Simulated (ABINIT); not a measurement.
# SnS2 (Berndtite-2T): a self-consistent loop beyond G0W0, cycle by cycle

Wanted: G0W0 and self-consistent gaps of SnS2 (Berndtite-2T), with the cost of the cycles.

Method: PBEsol and many-body steps on it, plane waves, in ABINIT 10.8.3.

This is a report of a sequence of runs, with most program output left out.

The database entry behind the starting cell differs from later determinations by our own check (c about 0.5 % short), so it need not match the best structure at ambient conditions.

## (1) Starting point

The structure is trigonal, space group P-3m1 (No. 164). The conventional cell has a = 3.639 Å, b = 3.639 Å, c = 5.868 Å, α = 90.00°, β = 90.00°, γ = 120.00°. Sn has 6 S at 2.56 Å nearest. Nearest to S lie 3 Sn at 2.56 Å. Farther neighbours and most contacts between anions are not listed.

As a file:

```cif
data_structure
_symmetry_space_group_name_H-M 'P 1'
_symmetry_Int_Tables_number 1
_cell_length_a 3.6390
_cell_length_b 3.6390
_cell_length_c 5.8680
_cell_angle_alpha 90.000
_cell_angle_beta 90.000
_cell_angle_gamma 120.000
_cell_volume 67.30
loop_
_atom_site_label
_atom_site_type_symbol
_atom_site_fract_x
_atom_site_fract_y
_atom_site_fract_z
_atom_site_occupancy
Sn1 Sn 0.00000 0.00000 0.00000 1
S2 S 0.33333 0.66667 0.25000 1
S3 S 0.66667 0.33333 0.75000 1
```

The cell and positions come from the Crystallography Open Database and are kept as given unless a step says otherwise.

## (2) Empty states on the mesh, 3×3×2 mesh, 106 bands

This step: ABINIT 10.8.3; DFT, PBEsol, plane waves, norm-conserving pseudopotentials.

The sums over transitions need many empty states on a uniform mesh; this step solves for them.

run.abi

```
acell 3*1.0 Angstrom
rprim 
  3.639000000016 -0.000000000004 0.000000000000
  -1.819500000005 3.151466444388 0.000000000000
  0.000000000000 0.000000000000 5.868000000000
ntypat 2
znucl 50 16
natom 3
typat 1 2 2
xred 
  0.000000000000 0.000000000000 0.000000000000
  0.333333333333 0.666666666667 0.250000000000
  0.666666666667 0.333333333333 0.750000000000
pp_dirpath "pseudos"
pseudos "Sn.upf, S.upf"
ecut 38
ngkpt 3 3 2
nshiftk 1
shiftk 0 0 0
kptopt 1
chksymbreak 0
iscf -2
irdden 1
istwfk *1
nband 106
nbdbuf 8
tolwfr 1e-09
nstep 60
prtvol 0
indata_prefix "in"
outdata_prefix "out"
tmpdata_prefix "tmp"
```

Run with:

```
$ OMP_NUM_THREADS=1 mpirun -n 8 abinit run.abi > log
```

Elapsed: 17 s, on 8 MPI ranks of Arm Neoverse V1, shared host; peak memory 0.67 GiB.

This step gave:

```yaml
gap: 1.819 eV
k_of_the_valence_top: 0, 0, 0
k_of_the_conduction_bottom: 0.3333, 0, 0.5
least_direct_gap: 1.859 eV
k_points_computed: 6
lowest_point_of_the_top_converged_band_above_the_valence_top: 56.5428 eV
```

On this mesh the gap is 1.819 eV.

The density comes from a self-consistent run that is not shown.

## (3) Screening, 3×3×2 mesh, 98 bands, screening to 130.6 eV

The RPA dielectric matrix is built and inverted for each q.

This step: RPA screening on PBEsol, plane waves, norm-conserving pseudopotentials.

run.abi, as its differences from that of step 2:

```diff
@@ -21,10 +21,11 @@
 chksymbreak 0
-iscf -2
-irdden 1
 istwfk *1
-nband 106
-nbdbuf 8
-tolwfr 1e-09
-nstep 60
-prtvol 0
+occopt 1
+irdwfk 1
+optdriver 3
+nband 98
+ecuteps 4.8
+inclvkb 2
+awtr 1
+symchi 1
 indata_prefix "in"
```

The job ended after 12 s (8 MPI ranks; peak memory 1.4 GiB; 93 s of CPU time).

Numbers from this step:

* ε∞ with local fields, on this mesh, along the program's q direction: 11.87
* the same without local fields: 13.77
* plasma frequency: 26.39 eV
* plane waves in the screening matrix: 245

Local fields lower ε∞ by 14 %. On a Γ-centred mesh this coarse the value itself is usually too large, while a short band sum pulls it down.

## (4) G0W0

The self-energy is evaluated for the states that the input lists, and the levels follow from it, in one-shot runs by the linearised quasiparticle equation.

This step: G0W0 on PBEsol, plane waves, norm-conserving pseudopotentials.

run.abi, as its differences from that of step 3:

```diff
@@ -24,8 +24,17 @@
 irdwfk 1
-optdriver 3
+optdriver 4
 nband 98
+gwcalctyp 0
+ecutsigx 38
+symsigma 1
+nkptgw 2
+kptgw 
+  0.0000000000 0.0000000000 0.0000000000
+  0.3333333333 0.0000000000 0.5000000000
+bdgw 
+  15 19
+  16 19
 ecuteps 4.8
-inclvkb 2
-awtr 1
-symchi 1
+irdscr 1
+ppmodel 1
 indata_prefix "in"
```

It took 6 s on 8 MPI ranks; peak memory 1 GiB; 47 s of CPU time.

This step gave:

| Quantity | Value |
| --- | --- |
| G0W0 gap on the points computed | 2.796 eV |
| starting gap on the mesh | 1.819 eV |
| k of the valence top | 0, 0, 0 |
| k of the conduction bottom | 0.3333, 0, 0.5 |
| Z at the valence top | 0.771 |
| Z at the conduction bottom | 0.795 |
| least direct G0W0 gap on the computed points | 2.862 eV |

The gap on the mesh goes from 1.82 eV to 2.80 eV, a correction of +0.98 eV.

## (5) evGW0, cycle 1

This step: evGW0 on PBEsol, plane waves, norm-conserving pseudopotentials.

run.abi, as its differences from that of step 4:

```diff
@@ -26,12 +26,20 @@
 nband 98
-gwcalctyp 0
+gwcalctyp 10
 ecutsigx 38
 symsigma 1
-nkptgw 2
+nkptgw 6
 kptgw 
   0.0000000000 0.0000000000 0.0000000000
+  0.3333333333 0.0000000000 0.0000000000
+  0.3333333333 0.3333333333 0.0000000000
+  0.0000000000 0.0000000000 0.5000000000
   0.3333333333 0.0000000000 0.5000000000
+  0.3333333333 0.3333333333 0.5000000000
 bdgw 
-  15 19
-  16 19
+  12 21
+  12 21
+  12 21
+  12 21
+  12 21
+  12 21
 ecuteps 4.8
```

Elapsed: 25 s, on 8 MPI ranks; peak memory 1.8 GiB.

Numbers from this step:

```
quasiparticle gap on the mesh                         : 3.062 eV
gap of the density functional on the mesh             : 1.819 eV
k of the valence top                                  : 0, 0, 0
k of the conduction bottom                            : 0.3333, 0, 0.5
Z at the valence top                                  : 0.771
Z at the conduction bottom                            : 0.795
least direct quasiparticle gap on the computed points : 3.133 eV
```

Against G0W0 in ABINIT (3×3×2 mesh, 98 bands, screening to 130.6 eV, Godby-Needs plasmon pole), the gap moves by +0.266 eV. This first cycle still uses the starting levels; it takes the full correction, at all points of the mesh, and its linearised value is 2.796 eV.

## (6) evGW0, cycle 2

The corrected levels of the last cycle go back in.

run.abi, as its differences from that of step 5:

```diff
@@ -47,2 +47,3 @@
 ppmodel 1
+irdqps 1
 indata_prefix "in"
```

The job ended after 25 s (8 MPI ranks; peak memory 1.8 GiB; 3.4 min of CPU time).

This step gave:

```yaml
quasiparticle_gap_on_the_mesh: 2.894 eV
gap_of_the_density_functional_on_the_mesh: 1.819 eV
k_of_the_valence_top: 0, 0, 0
k_of_the_conduction_bottom: 0.3333, 0, 0.5
least_direct_quasiparticle_gap_on_the_computed_points: 2.964 eV
```

Against the cycle before, the gap moves by −0.168 eV.

## (7) evGW0, cycle 3

run.abi is that of step 6.

It took 25 s on 8 MPI ranks; peak memory 1.8 GiB.

Numbers from this step:

```yaml
quasiparticle_gap_on_the_mesh: 2.916 eV
gap_of_the_density_functional_on_the_mesh: 1.819 eV
k_of_the_valence_top: 0, 0, 0
k_of_the_conduction_bottom: 0.3333, 0, 0.5
least_direct_quasiparticle_gap_on_the_computed_points: 2.986 eV
```

Against the cycle before, the gap moves by +0.022 eV.

## (8) evGW0, cycle 4

run.abi is that of step 7.

Wall time 25 s (8 MPI ranks); peak memory 1.8 GiB; 3.4 min of CPU time.

Numbers from this step:

* quasiparticle gap on the mesh: 2.913 eV
* gap of the density functional on the mesh: 1.819 eV
* k of the valence top: 0, 0, 0
* k of the conduction bottom: 0.3333, 0, 0.5
* least direct quasiparticle gap on the computed points: 2.983 eV

Against the cycle before, the gap moves by −0.003 eV.

## (9) Screening, 3×3×2 mesh, 98 bands, screening to 130.6 eV

This step: RPA screening on PBEsol, plane waves, norm-conserving pseudopotentials.

run.abi

```
acell 3*1.0 Angstrom
rprim 
  3.639000000016 -0.000000000004 0.000000000000
  -1.819500000005 3.151466444388 0.000000000000
  0.000000000000 0.000000000000 5.868000000000
ntypat 2
znucl 50 16
natom 3
typat 1 2 2
xred 
  0.000000000000 0.000000000000 0.000000000000
  0.333333333333 0.666666666667 0.250000000000
  0.666666666667 0.333333333333 0.750000000000
pp_dirpath "pseudos"
pseudos "Sn.upf, S.upf"
ecut 38
ngkpt 3 3 2
nshiftk 1
shiftk 0 0 0
kptopt 1
chksymbreak 0
istwfk *1
occopt 1
irdwfk 1
optdriver 3
nband 98
ecuteps 4.8
inclvkb 2
awtr 1
symchi 1
gwcalctyp 10
mbpt_sciss 1.135 eV
nqptdm 1
qptdm 
  0 0 0
indata_prefix "in"
outdata_prefix "out"
tmpdata_prefix "tmp"
```

Run time: 6 s. Hardware: 8 MPI ranks; peak memory 1.1 GiB.

Numbers from this step:

| Quantity | Value |
| --- | --- |
| ε∞ with local fields, on this mesh, along the program's q direction | 9.528 |
| the same without local fields | 10.89 |
| plasma frequency | 26.39 eV |
| plane waves in the screening matrix | 245 |

This screening uses the functional's bands under a rigid shift, the mean opening of the cycle before.

## (10) Screening, 3×3×2 mesh, 98 bands, screening to 130.6 eV

This step: RPA screening on PBEsol from quasiparticle energies, plane waves, norm-conserving pseudopotentials.

run.abi, as its differences from that of step 9:

```diff
@@ -30,7 +30,11 @@
 symchi 1
+irdqps 1
 gwcalctyp 10
-mbpt_sciss 1.135 eV
-nqptdm 1
+nqptdm 5
 qptdm 
-  0 0 0
+  0.3333333333 0.0000000000 0.0000000000
+  0.3333333333 0.3333333333 0.0000000000
+  0.0000000000 0.0000000000 0.5000000000
+  0.3333333333 0.0000000000 0.5000000000
+  0.3333333333 0.3333333333 0.5000000000
 indata_prefix "in"
```

mrgscr.stdin

```
2
merged
q0_SCR
out_SCR
1
```

Run with:

```
$ OMP_NUM_THREADS=1 mpirun -n 8 abinit run.abi > log; mrgscr < mrgscr.stdin
```

Elapsed: 8.2 s, on 8 MPI ranks; peak memory 1.2 GiB.

This step gave:

* plasma frequency: 26.39 eV
* plane waves in the screening matrix: 245

This screening reads the quasiparticle levels of the cycle before.

## (11) evGW, cycle 1

This step: evGW on PBEsol, plane waves, norm-conserving pseudopotentials.

run.abi, as its differences from that of step 10:

```diff
@@ -24,12 +24,10 @@
 irdwfk 1
-optdriver 3
+optdriver 4
 nband 98
-ecuteps 4.8
-inclvkb 2
-awtr 1
-symchi 1
-irdqps 1
 gwcalctyp 10
-nqptdm 5
-qptdm 
+ecutsigx 38
+symsigma 1
+nkptgw 6
+kptgw 
+  0.0000000000 0.0000000000 0.0000000000
   0.3333333333 0.0000000000 0.0000000000
@@ -39,2 +37,13 @@
   0.3333333333 0.3333333333 0.5000000000
+bdgw 
+  12 21
+  12 21
+  12 21
+  12 21
+  12 21
+  12 21
+ecuteps 4.8
+irdscr 1
+ppmodel 1
+irdqps 1
 indata_prefix "in"
```

Run with:

```
$ OMP_NUM_THREADS=1 mpirun -n 8 abinit run.abi > log
```

Elapsed: 25 s, on 8 MPI ranks; peak memory 1.8 GiB.

This step gave:

* quasiparticle gap on the mesh: 3.070 eV
* gap of the density functional on the mesh: 1.819 eV
* k of the valence top: 0, 0, 0
* k of the conduction bottom: 0.3333, 0, 0.5
* least direct quasiparticle gap on the computed points: 3.144 eV

Against G0W0 in ABINIT (3×3×2 mesh, 98 bands, screening to 130.6 eV, Godby-Needs plasmon pole), the gap moves by +0.274 eV.

## (12) Screening, 3×3×2 mesh, 98 bands, screening to 130.6 eV

This step: RPA screening on PBEsol, plane waves, norm-conserving pseudopotentials.

run.abi

```
acell 3*1.0 Angstrom
rprim 
  3.639000000016 -0.000000000004 0.000000000000
  -1.819500000005 3.151466444388 0.000000000000
  0.000000000000 0.000000000000 5.868000000000
ntypat 2
znucl 50 16
natom 3
typat 1 2 2
xred 
  0.000000000000 0.000000000000 0.000000000000
  0.333333333333 0.666666666667 0.250000000000
  0.666666666667 0.333333333333 0.750000000000
pp_dirpath "pseudos"
pseudos "Sn.upf, S.upf"
ecut 38
ngkpt 3 3 2
nshiftk 1
shiftk 0 0 0
kptopt 1
chksymbreak 0
istwfk *1
occopt 1
irdwfk 1
optdriver 3
nband 98
ecuteps 4.8
inclvkb 2
awtr 1
symchi 1
gwcalctyp 10
mbpt_sciss 1.298 eV
nqptdm 1
qptdm 
  0 0 0
indata_prefix "in"
outdata_prefix "out"
tmpdata_prefix "tmp"
```

Run time: 6 s. Hardware: 8 MPI ranks; peak memory 1.1 GiB.

Numbers from this step:

| Quantity | Value |
| --- | --- |
| ε∞ with local fields, on this mesh, along the program's q direction | 9.284 |
| the same without local fields | 10.60 |
| plasma frequency | 26.39 eV |
| plane waves in the screening matrix | 245 |

This screening uses the functional's bands under a rigid shift, the mean opening of the cycle before.

## (13) Screening, 3×3×2 mesh, 98 bands, screening to 130.6 eV

This step: RPA screening on PBEsol from quasiparticle energies, plane waves, norm-conserving pseudopotentials.

run.abi, as its differences from that of step 12:

```diff
@@ -30,7 +30,11 @@
 symchi 1
+irdqps 1
 gwcalctyp 10
-mbpt_sciss 1.298 eV
-nqptdm 1
+nqptdm 5
 qptdm 
-  0 0 0
+  0.3333333333 0.0000000000 0.0000000000
+  0.3333333333 0.3333333333 0.0000000000
+  0.0000000000 0.0000000000 0.5000000000
+  0.3333333333 0.0000000000 0.5000000000
+  0.3333333333 0.3333333333 0.5000000000
 indata_prefix "in"
```

mrgscr.stdin is that of step 10.

Run with:

```
$ OMP_NUM_THREADS=1 mpirun -n 8 abinit run.abi > log; mrgscr < mrgscr.stdin
```

Elapsed: 8.3 s, on 8 MPI ranks; peak memory 1.2 GiB.

Numbers from this step:

```yaml
plasma_frequency: 26.39 eV
plane_waves_in_the_screening_matrix: 245
```

This screening reads the quasiparticle levels of the cycle before.

## (14) evGW, cycle 2

This step: evGW on PBEsol, plane waves, norm-conserving pseudopotentials.

run.abi, as its differences from that of step 13:

```diff
@@ -24,12 +24,10 @@
 irdwfk 1
-optdriver 3
+optdriver 4
 nband 98
-ecuteps 4.8
-inclvkb 2
-awtr 1
-symchi 1
-irdqps 1
 gwcalctyp 10
-nqptdm 5
-qptdm 
+ecutsigx 38
+symsigma 1
+nkptgw 6
+kptgw 
+  0.0000000000 0.0000000000 0.0000000000
   0.3333333333 0.0000000000 0.0000000000
@@ -39,2 +37,13 @@
   0.3333333333 0.3333333333 0.5000000000
+bdgw 
+  12 21
+  12 21
+  12 21
+  12 21
+  12 21
+  12 21
+ecuteps 4.8
+irdscr 1
+ppmodel 1
+irdqps 1
 indata_prefix "in"
```

Run with:

```
$ OMP_NUM_THREADS=1 mpirun -n 8 abinit run.abi > log
```

Wall time 25 s (8 MPI ranks); peak memory 1.8 GiB.

This step gave:

- quasiparticle gap on the mesh: 3.076 eV
- gap of the density functional on the mesh: 1.819 eV
- k of the valence top: 0, 0, 0
- k of the conduction bottom: 0.3333, 0, 0.5
- least direct quasiparticle gap on the computed points: 3.151 eV

Against the cycle before, the gap moves by +0.006 eV.

## (15) The runs together

Times are wall times on 8 MPI ranks of Arm Neoverse V1, shared host, good to a factor of about two. A run's time includes the screening step that it read.

```tsv
run	mesh	bands	screening cutoff (eV)	DFT gap (eV)	gap on the mesh (eV)	direct (eV)	ε∞ used	time
G0W0	3×3×2	98	130.6	1.819	2.796	2.862	11.87	18 s
evGW0, cycle 1	3×3×2	98	130.6	1.819	3.062	3.133	11.87	37 s
evGW0, cycle 2	3×3×2	98	130.6	1.819	2.894	2.964	11.87	37 s
evGW0, cycle 3	3×3×2	98	130.6	1.819	2.916	2.986	11.87	37 s
evGW0, cycle 4	3×3×2	98	130.6	1.819	2.913	2.983	11.87	37 s
evGW, cycle 1	3×3×2	98	130.6	1.819	3.070	3.144	9.53	40 s
evGW, cycle 2	3×3×2	98	130.6	1.819	3.076	3.151	9.28	40 s
```

## (16) Results

```json
{
 "G0W0": "2.796 eV",
 "evGW0, cycle 1": "3.062 eV",
 "evGW0, cycle 2": "2.894 eV",
 "evGW0, cycle 3": "2.916 eV",
 "evGW0, cycle 4": "2.913 eV",
 "evGW, cycle 1": "3.070 eV",
 "evGW, cycle 2": "3.076 eV",
 "known limits": "not at the basis limit; no spin-orbit coupling; coarse k mesh"
}
```

What this shows: Only the bands that the input lists are updated; the others, empty or deep, keep the functional's energies or take a rigid shift. The evGW loop starts from the last levels of evGW0, so its cycles and time come on top of those. evGW0 ends at 2.91 eV, +0.12 eV from G0W0, after 4 cycles that took 1.7 min beside the first screening; the last moved the gap by 0.003 eV. evGW ends at 3.08 eV, +0.28 eV from G0W0, after 2 cycles that took 79 s beside the first screening; the last moved the gap by 0.006 eV. The first cycle of evGW0 takes the full correction, without the factor Z, so it overshoots the one-shot value. Bands and cutoff are finite, so the gap is not at the basis limit. The miss can reach some tenths of an eV and take either sign; the mesh is an error of its own. A denser mesh or path gives a starting gap of 1.32 eV: the GW mesh misses a band edge, so its gaps are not the fundamental one. The 3×3×2 mesh is coarse for this cell, which bears on the long-range parts of exchange and screening. In the updated screening the q = 0 part is built from Kohn-Sham bands under a rigid shift, the other q from the quasiparticle levels. The many-body steps are scalar-relativistic: spin-orbit coupling is not in them.

[Paths, hosts, dates, memory and timing lines, banners, echoed tables and standing remarks are left out of the program output.]

[Logs are printed without paths, hosts, clocks, repeated set-up lines and the standing remarks that a program may print on its own settings, such as how far it seeks lower states.]

[Runs of the session that timed out or met a known fault of the program may be left out.]

[Hosts, paths, dates, database ids (printed as entryN), source tags and the programs' standing remarks are cut or masked in the printed files.]

[G0W0 gaps are taken among the corrected bands and points alone; a level outside them can change the order at an edge.]

[Where the unnamed code stands beside ABINIT at settings called matched, ABINIT's density can come from a denser mesh and the files from another edition; pairs whose starting gaps differed by over 0.03 eV were left out, so agreement reads better than it is.]
